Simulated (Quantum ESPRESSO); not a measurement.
# Bands by layer and vacuum level of monolayer H-MoSe2, strain -4 %

How far below the vacuum do the levels of monolayer H-MoSe2, strain -4 % lie, and where along the normal do they sit?

Method: DFT, PBEsol, plane waves, ultrasoft GBRV pseudopotentials, scalar-relativistic, in Quantum ESPRESSO 7.5.

Report form: the programs' logs are mostly left out.

**1. The starting structure**

The cell holds 3 atoms: 2 Se and 1 Mo. Cell: a = 3.160 Å, b = 3.160 Å, c = 18.226 Å, α = 90.0°, β = 90.0°, γ = 120.0°. It derives from MoSe2. How the cell was made: sheets cut from a layered crystal; 1 sheet; biaxial strain (%): -4. Regions: L1, 1 atom (1 Se); L2, 1 atom (1 Mo); L3, 1 atom (1 Se). Vacuum lies along c.

**2. Relaxing the atoms**

Levels and vacuum steps follow bond lengths, so the atoms are relaxed first. A dispersion term is on.

File relax.in:

```
&control
  calculation = 'relax'
  prefix = 'pes'
  outdir = './tmp'
  pseudo_dir = './pp'
  tprnfor = .true.
  nstep = 45
  forc_conv_thr = 0.00117
/
&system
  ibrav = 0
  nat = 3
  ntyp = 2
  ecutwfc = 40.0
  ecutrho = 200.0
  occupations = 'smearing'
  nbnd = 21
  smearing = 'fd'
  degauss = 0.00147
  vdw_corr = 'dft-d3'
  dftd3_version = 4
/
&electrons
  conv_thr = 1.8e-08
  mixing_beta = 0.3
  electron_maxstep = 120
  mixing_mode = 'local-TF'
/
&ions
/
ATOMIC_SPECIES
Se 78.9710 se_pbesol_v1.uspp.F.UPF
Mo 95.9500 mo_pbesol_v1.uspp.F.UPF
CELL_PARAMETERS angstrom
 3.160321817 0.000000000 0.000000000
 -1.580160908 2.736918977 0.000000000
 0.000000000 0.000000000 18.225535999
ATOMIC_POSITIONS crystal
Se 0.000000000 0.000000000 0.588489469
Mo 0.333333333 0.666666667 0.499822666
Se 0.000000000 0.000000000 0.411510531
K_POINTS automatic
12 12 1 0 0 0
```

Launch:

```sh
OMP_NUM_THREADS=1 mpirun -n 4 pw.x -nk 4 -in relax.in > relax.out
```

Wall time 46 s (4 MPI ranks of Intel Xeon Platinum 8375C at 2.90GHz (Ice Lake), shared host); 3.1 min of CPU time.

Relaxation path:

```csv
step,energy less that of the first step (eV),largest force (eV/Å)
1,0.0000,1.7570
2,-0.0928,0.9696
3,-0.1385,0.2149
4,-0.1410,0.0142
5,-0.1410,0.0003
```

The atoms that moved most (Å):

```
atom     dx     dy      dz  length
 Se3  0.000  0.000  -0.087   0.087
 Se1  0.000  0.000   0.085   0.085
```

Final coordinates:

```xyz
3
Lattice="3.1603 0.0000 0.0000 -1.5802 2.7369 0.0000 0.0000 0.0000 18.2255" Properties=species:S:1:pos:R:3
Se    0.0000    0.0000   10.8106
Mo    0.0000    1.8246    9.1117
Se    0.0000    0.0000    7.4127
```

This step gave:

```yaml
free_energy: -3077.0833 eV
fermi_energy: 1.562 eV
gap_on_the_k_mesh: 1.452 eV
```

The relaxation ends 47 meV an atom lower, with a largest force of 2.9e-4 eV/Å.

**3. Self-consistent run**

The self-consistent run comes first.

File scf.in:

```
&control
  calculation = 'scf'
  prefix = 'pes'
  outdir = './tmp'
  pseudo_dir = './pp'
  tprnfor = .true.
/
&system
  ibrav = 0
  nat = 3
  ntyp = 2
  ecutwfc = 40.0
  ecutrho = 200.0
  occupations = 'smearing'
  nbnd = 21
  smearing = 'fd'
  degauss = 0.00147
/
&electrons
  conv_thr = 1.8e-08
  mixing_beta = 0.3
  electron_maxstep = 120
  mixing_mode = 'local-TF'
/
ATOMIC_SPECIES
Se 78.9710 se_pbesol_v1.uspp.F.UPF
Mo 95.9500 mo_pbesol_v1.uspp.F.UPF
CELL_PARAMETERS angstrom
 3.160321960 0.000000000 0.000000000
 -1.580160980 2.736917830 0.000000000
 0.000000000 0.000000000 18.225535660
ATOMIC_POSITIONS crystal
Se 0.000000000 0.000000000 0.593158730
Mo 0.333333330 0.666666670 0.499940990
Se 0.000000000 0.000000000 0.406722940
K_POINTS automatic
12 12 1 0 0 0
```

Launch:

```sh
OMP_NUM_THREADS=1 mpirun -n 4 pw.x -nk 4 -in scf.in > scf.out
```

Elapsed: 16 s, on 4 MPI ranks; 62 s of CPU time.

This step gave:

```
free energy  : -3076.1920 eV
Fermi energy : 1.563 eV
```

**4. Planar potential and vacuum level**

pp.x writes the bare plus Hartree potential and average.x takes its planar mean, whose flat part in the vacuum is the vacuum level.

File pp.in:

```
&inputpp
  prefix = 'pes'
  outdir = './tmp'
  filplot = 'v.dat'
  plot_num = 11
/
```

File average.in:

```
1
v.dat
1.0
400
3
3.779
```

Launch:

```sh
OMP_NUM_THREADS=1 pp.x -in pp.in > pp.out
OMP_NUM_THREADS=1 average.x < average.in > average.out
```

Elapsed: 2.8 s, on 1 MPI rank.

Numbers from this step:

```yaml
ionisation_potential_upper_face: 5.232 eV
upper_vacuum_level_less_the_lowest_empty_level_kohn_sham_affinity: 3.780 eV
ionisation_potential_lower_face: 5.232 eV
```

From the valence-band maximum. Table of planar mean, electrostatic potential by z:

z (Å), planar mean, electrostatic potential (eV) and a bar from the least value:
```
        0        5.2 ##############################
        1        5.2 ##############################
        2        5.2 ##############################
        3        5.2 ##############################
        4        5.2 ##############################
        5        5.2 ##############################
        6        4.4 #############################
        7      -10.2 ###############
        8       -7.3 ##################
        9      -26.2 
       10       -5.1 ####################
       11      -16.0 ##########
       12        3.6 ############################
       13        5.1 ##############################
       14        5.2 ##############################
       15        5.2 ##############################
       16        5.2 ##############################
       17        5.2 ##############################
       18        5.2 ##############################
```

**5. Bands by layer**

The bands are solved at chosen points on the fixed potential, and their plane-wave coefficients give each state's share by layer.

File bands.in:

```
&control
  calculation = 'bands'
  prefix = 'pes'
  outdir = './tmp'
  pseudo_dir = './pp'
  verbosity = 'high'
/
&system
  ibrav = 0
  nat = 3
  ntyp = 2
  ecutwfc = 40.0
  ecutrho = 200.0
  occupations = 'smearing'
  nbnd = 21
  smearing = 'fd'
  degauss = 0.00147
/
&electrons
  conv_thr = 1.8e-08
  mixing_beta = 0.3
  electron_maxstep = 120
  mixing_mode = 'local-TF'
  diago_full_acc = .true.
/
ATOMIC_SPECIES
Se 78.9710 se_pbesol_v1.uspp.F.UPF
Mo 95.9500 mo_pbesol_v1.uspp.F.UPF
CELL_PARAMETERS angstrom
 3.160321960 0.000000000 0.000000000
 -1.580160980 2.736917830 0.000000000
 0.000000000 0.000000000 18.225535660
ATOMIC_POSITIONS crystal
Se 0.000000000 0.000000000 0.593158730
Mo 0.333333330 0.666666670 0.499940990
Se 0.000000000 0.000000000 0.406722940
K_POINTS crystal
48
 0.33333333 0.33333333 0.00000000 1
 0.31666667 0.31666667 0.00000000 1
 0.30000000 0.30000000 0.00000000 1
 0.28333333 0.28333333 0.00000000 1
 0.26666667 0.26666667 0.00000000 1
 0.25000000 0.25000000 0.00000000 1
 ! [... 40 more points ...]
 0.36666667 0.26666667 0.00000000 1
 0.35000000 0.30000000 0.00000000 1
```

Launch:

```sh
OMP_NUM_THREADS=1 mpirun -n 4 pw.x -nk 4 -in bands.in > bands.out
```

Run time: 22 s. Hardware: 4 MPI ranks.

A(k,E), total over k along the path and E. Zero: valence-band maximum.

Ten even steps from '_' (0.04 eV⁻¹) to '@' (3.98 eV⁻¹), each cell a mean:
```
______..--------::..::--====::....::------------------______
....__________..::--==**%%**====--........------====..__....
::----::..______..--##@@%%@@%%==::..::--::........::++==--::
::::--++****++++++**++......==**++**++::::::==++++==--==--::
++====::....::--==--__________::--::::==++++--::::------==++
......::--------::______________..----::..______________....
__________....______________________________________________
____________________________________________________________
--::..______________________________________..........::::--
__..::------::..::::::------::::..____::----------::::....__
________..::++******%%@@@@@@%%##******==----------__________
______..------====**--::::::--++%%##==--::..____..::________
__..::::..--::..--::==######++::..--++++--::::::::--==....__
--::....--....::..--++======++==..__..::========--::==------
::::::--....----++==..______..--++..______....::::----==--::
****%%##**++++**::______________::++--..__________..::--++++
::--::..::++--..__________________..==++------------------::
--..__..--::::..____________________..::--..____________..--
========----::--::..____________::------::--::........::--==
------::..______..::--::..::::--..______::::::::::--==++==--
______________________..::..______________::--------::______
____________________________________________________________
```
Columns: k along the path (Å⁻¹) from 0 to 3.14; rows upwards: E (eV) from -6.80 to 4.38.

A(k,E), top over k along the path and E. Zero: valence-band maximum.

Ten even steps from '0' (0.01 eV⁻¹) to '9' (1.35 eV⁻¹), each cell a mean:
```
000122221112321112333333321000
000000012346864321001222330000
111000001379898421121100013111
122333334541114545311111111221
222100123300000231123210001122
000122221000000012210000000000
000000000000000000000000000000
000000000000000000000000000000
100000000000000000000011110011
001111111111111100012333211000
000002454455455543321122200000
000133222311111245321000120000
012212102112321112343221233110
221121021233333200022333323322
222311223210000231000011123432
567654441000000014200000001355
231124200000000000342222222232
310121100000000000022100000013
434432111000000011122322211134
333100000111111110002222234543
000000000001110000000133332000
000000000000000000000000000000
```
Columns: k along the path (Å⁻¹) from 0 to 3.14; rows upwards: E (eV) from -6.80 to 4.38.

A(k,E), middle over k along the path and E. Zero: valence-band maximum.

Ten even steps from '0' (0.01 eV⁻¹) to '9' (1.39 eV⁻¹), each cell a mean:
```
000111110000000001111111111000
210000001112321110001111221112
345421000233233210121111135543
123576543320002334422478764321
554211222200000121247754444455
111233221000000012321000000011
000001100000000000000000000000
000000000000000000000000000000
542000000000000000000000012345
123443211111211110011111122211
000011243345554335633332200000
000000134532222563222100010000
000001101259996211111000011000
100010011342124400011111101111
001100113200000231000000111110
233332231000000013100000001122
010012200000000000222233333210
000001110000000000110000000000
001112222100000023220000000000
000000001232123310001000000110
000000000001211000000010000000
000000000000000000000000000000
```
Columns: k along the path (Å⁻¹) from 0 to 3.14; rows upwards: E (eV) from -6.80 to 4.38.

Peaks of A(k,E) at the labelled points: for each region the eleven nearest the zero at most, each over 6 % of that point's highest, and the highest may be left out; weight and spread sum the levels within three half widths or 0.3 eV, so near peaks share levels. Peaks of the spectral function, the first 40 of 72 rows:

| point | weight on | E (eV) | A (1/eV) | weight near the peak | rms spread of levels (eV) |
| --- | --- | --- | --- | --- | --- |
| K | total | -5.52 | 2.33 | 1 | 0 |
| K | total | -4.96 | 2.438 | 1 | 0 |
| K | total | -4.36 | 2.397 | 1 | 0 |
| K | total | -3.38 | 3.851 | 2 | 0.057 |
| K | total | -2.42 | 2.263 | 1 | 0 |
| K | total | 0 | 2.171 | 1 | 0 |
| K | total | 1.98 | 2.46 | 2 | 0.189 |
| K | total | 2.34 | 2.479 | 2 | 0.189 |
| K | total | 3.4 | 2.218 | 1 | 0 |
| K | top | -5.52 | 0.65 | 0.274 | 0 |
| K | top | -4.96 | 0.82 | 0.343 | 0 |
| K | top | -4.36 | 0.756 | 0.315 | 0 |
| K | top | -3.36 | 1.284 | 0.66 | 0.055 |
| K | top | -2.42 | 0.652 | 0.286 | 0 |
| K | top | 0 | 0.264 | 0.119 | 0 |
| K | top | 2.34 | 0.631 | 0.353 | 0.151 |
| K | top | 3.4 | 0.384 | 0.171 | 0 |
| K | middle | -5.52 | 0.221 | 0.096 | 0 |
| K | middle | -4.96 | 0.136 | 0.046 | 0 |
| K | middle | -4.36 | 0.291 | 0.123 | 0 |
| K | middle | -3.44 | 0.689 | 0.321 | 0.023 |
| K | middle | -2.42 | 0.285 | 0.123 | 0 |
| K | middle | 0 | 1.28 | 0.597 | 0 |
| K | middle | 1.96 | 1.102 | 0.686 | 0.172 |
| K | middle | 2.32 | 0.605 | 0.686 | 0.172 |
| K | middle | 3.4 | 1.01 | 0.463 | 0 |
| Γ | total | -5.86 | 2.139 | 1 | 0 |
| Γ | total | -2.34 | 2.725 | 3 | 0.19 |
| Γ | total | -1.96 | 4.623 | 3 | 0.19 |
| Γ | total | -0.82 | 5.999 | 3 | 0.043 |
| Γ | total | 3.36 | 5.952 | 4 | 0.104 |
| Γ | total | 3.5 | 5.976 | 4 | 0.104 |
| Γ | total | 4.28 | 2.67 | 2 | 0.216 |
| Γ | top | -5.86 | 0.435 | 0.203 | 0 |
| Γ | top | -2.36 | 0.761 | 0.53 | 0.196 |
| Γ | top | -1.96 | 0.539 | 0.53 | 0.196 |
| Γ | top | -0.82 | 1.099 | 0.553 | 0.045 |
| Γ | top | 3.5 | 2.124 | 1.399 | 0.104 |
| Γ | top | 4.28 | 0.588 | 0.508 | 0.21 |
| Γ | middle | -5.86 | 0.781 | 0.366 | 0 |

States with weight above 0.08 nearest the zero at K of the zone, within the window kept, -6.2 to 4.4 eV (levels that the program groups as degenerate share a row):

```
E (eV)  weight, total  weight, top  weight, middle
 -5.52           1.00         0.27            0.10
 -4.97           1.00         0.34            0.05
 -4.36           1.00         0.32            0.12
 -3.44           1.00         0.24            0.31
 -3.33           1.00         0.42            0.01
 -2.42           1.00         0.29            0.12
  0.00           1.00         0.12            0.60
  1.96           1.00         0.07            0.48
  2.34           1.00         0.28            0.20
  3.40           1.00         0.17            0.46
```

States with weight above 0.08 nearest the zero at Γ of the zone, within the window kept, -6.2 to 4.4 eV (levels that the program groups as degenerate share a row):

```csv
E (eV),"weight, total","weight, top","weight, middle"
-5.86,1.00,0.20,0.37
-2.36,1.00,0.33,0.04
-1.96,2.00,0.20,1.05
-0.86,2.00,0.34,0.42
-0.77,1.00,0.22,0.23
3.31,2.00,0.66,0.21
3.52,2.00,0.74,0.33
4.28,1.00,0.19,0.01
```

States with weight above 0.08 nearest the zero at M of the zone, within the window kept, -6.2 to 4.4 eV (levels that the program groups as degenerate share a row):

| E (eV) | weight, total | weight, top | weight, middle |
| --- | --- | --- | --- |
| -5.36 | 1.00 | 0.37 | 0.04 |
| -4.07 | 1.00 | 0.21 | 0.36 |
| -2.72 | 1.00 | 0.22 | 0.15 |
| -2.27 | 1.00 | 0.32 | 0.10 |
| -0.84 | 1.00 | 0.18 | 0.32 |
| -0.30 | 1.00 | 0.36 | 0.06 |
| 2.40 | 1.00 | 0.04 | 0.75 |
| 2.59 | 1.00 | 0.16 | 0.39 |
| 3.68 | 1.00 | 0.24 | 0.16 |
| 4.33 | 1.00 | 0.32 | 0.17 |

**6. Summary of results**

```json
{
  "ionisation potential": "5.23 eV",
  "electron affinity (Kohn–Sham)": "3.78 eV"
}
```

In words: The valence top of monolayer H-MoSe2, strain -4 % lies 5.23 eV below the vacuum and the lowest empty level 3.78 eV. The gap on the path is indirect, from K to a point between K and Γ. The strain counts from the parent's lattice, not from this functional's own. The affinity uses the Kohn–Sham gap, which is too small, so the true affinity is lower and the true ionisation potential usually higher.

[Logs are printed without paths, hosts, clocks, repeated set-up lines and the standing remarks that a program may print on its own settings, such as how far it seeks lower states.]

[Hosts, paths, dates, database ids (printed as entryN), source tags and the programs' standing remarks are cut or masked in the printed files.]

[Maps of the electrostatic potential energy from the unnamed code leave out the sawtooth potential of an applied field or a dipole correction, so their vacuum need not be flat; work functions include it.]
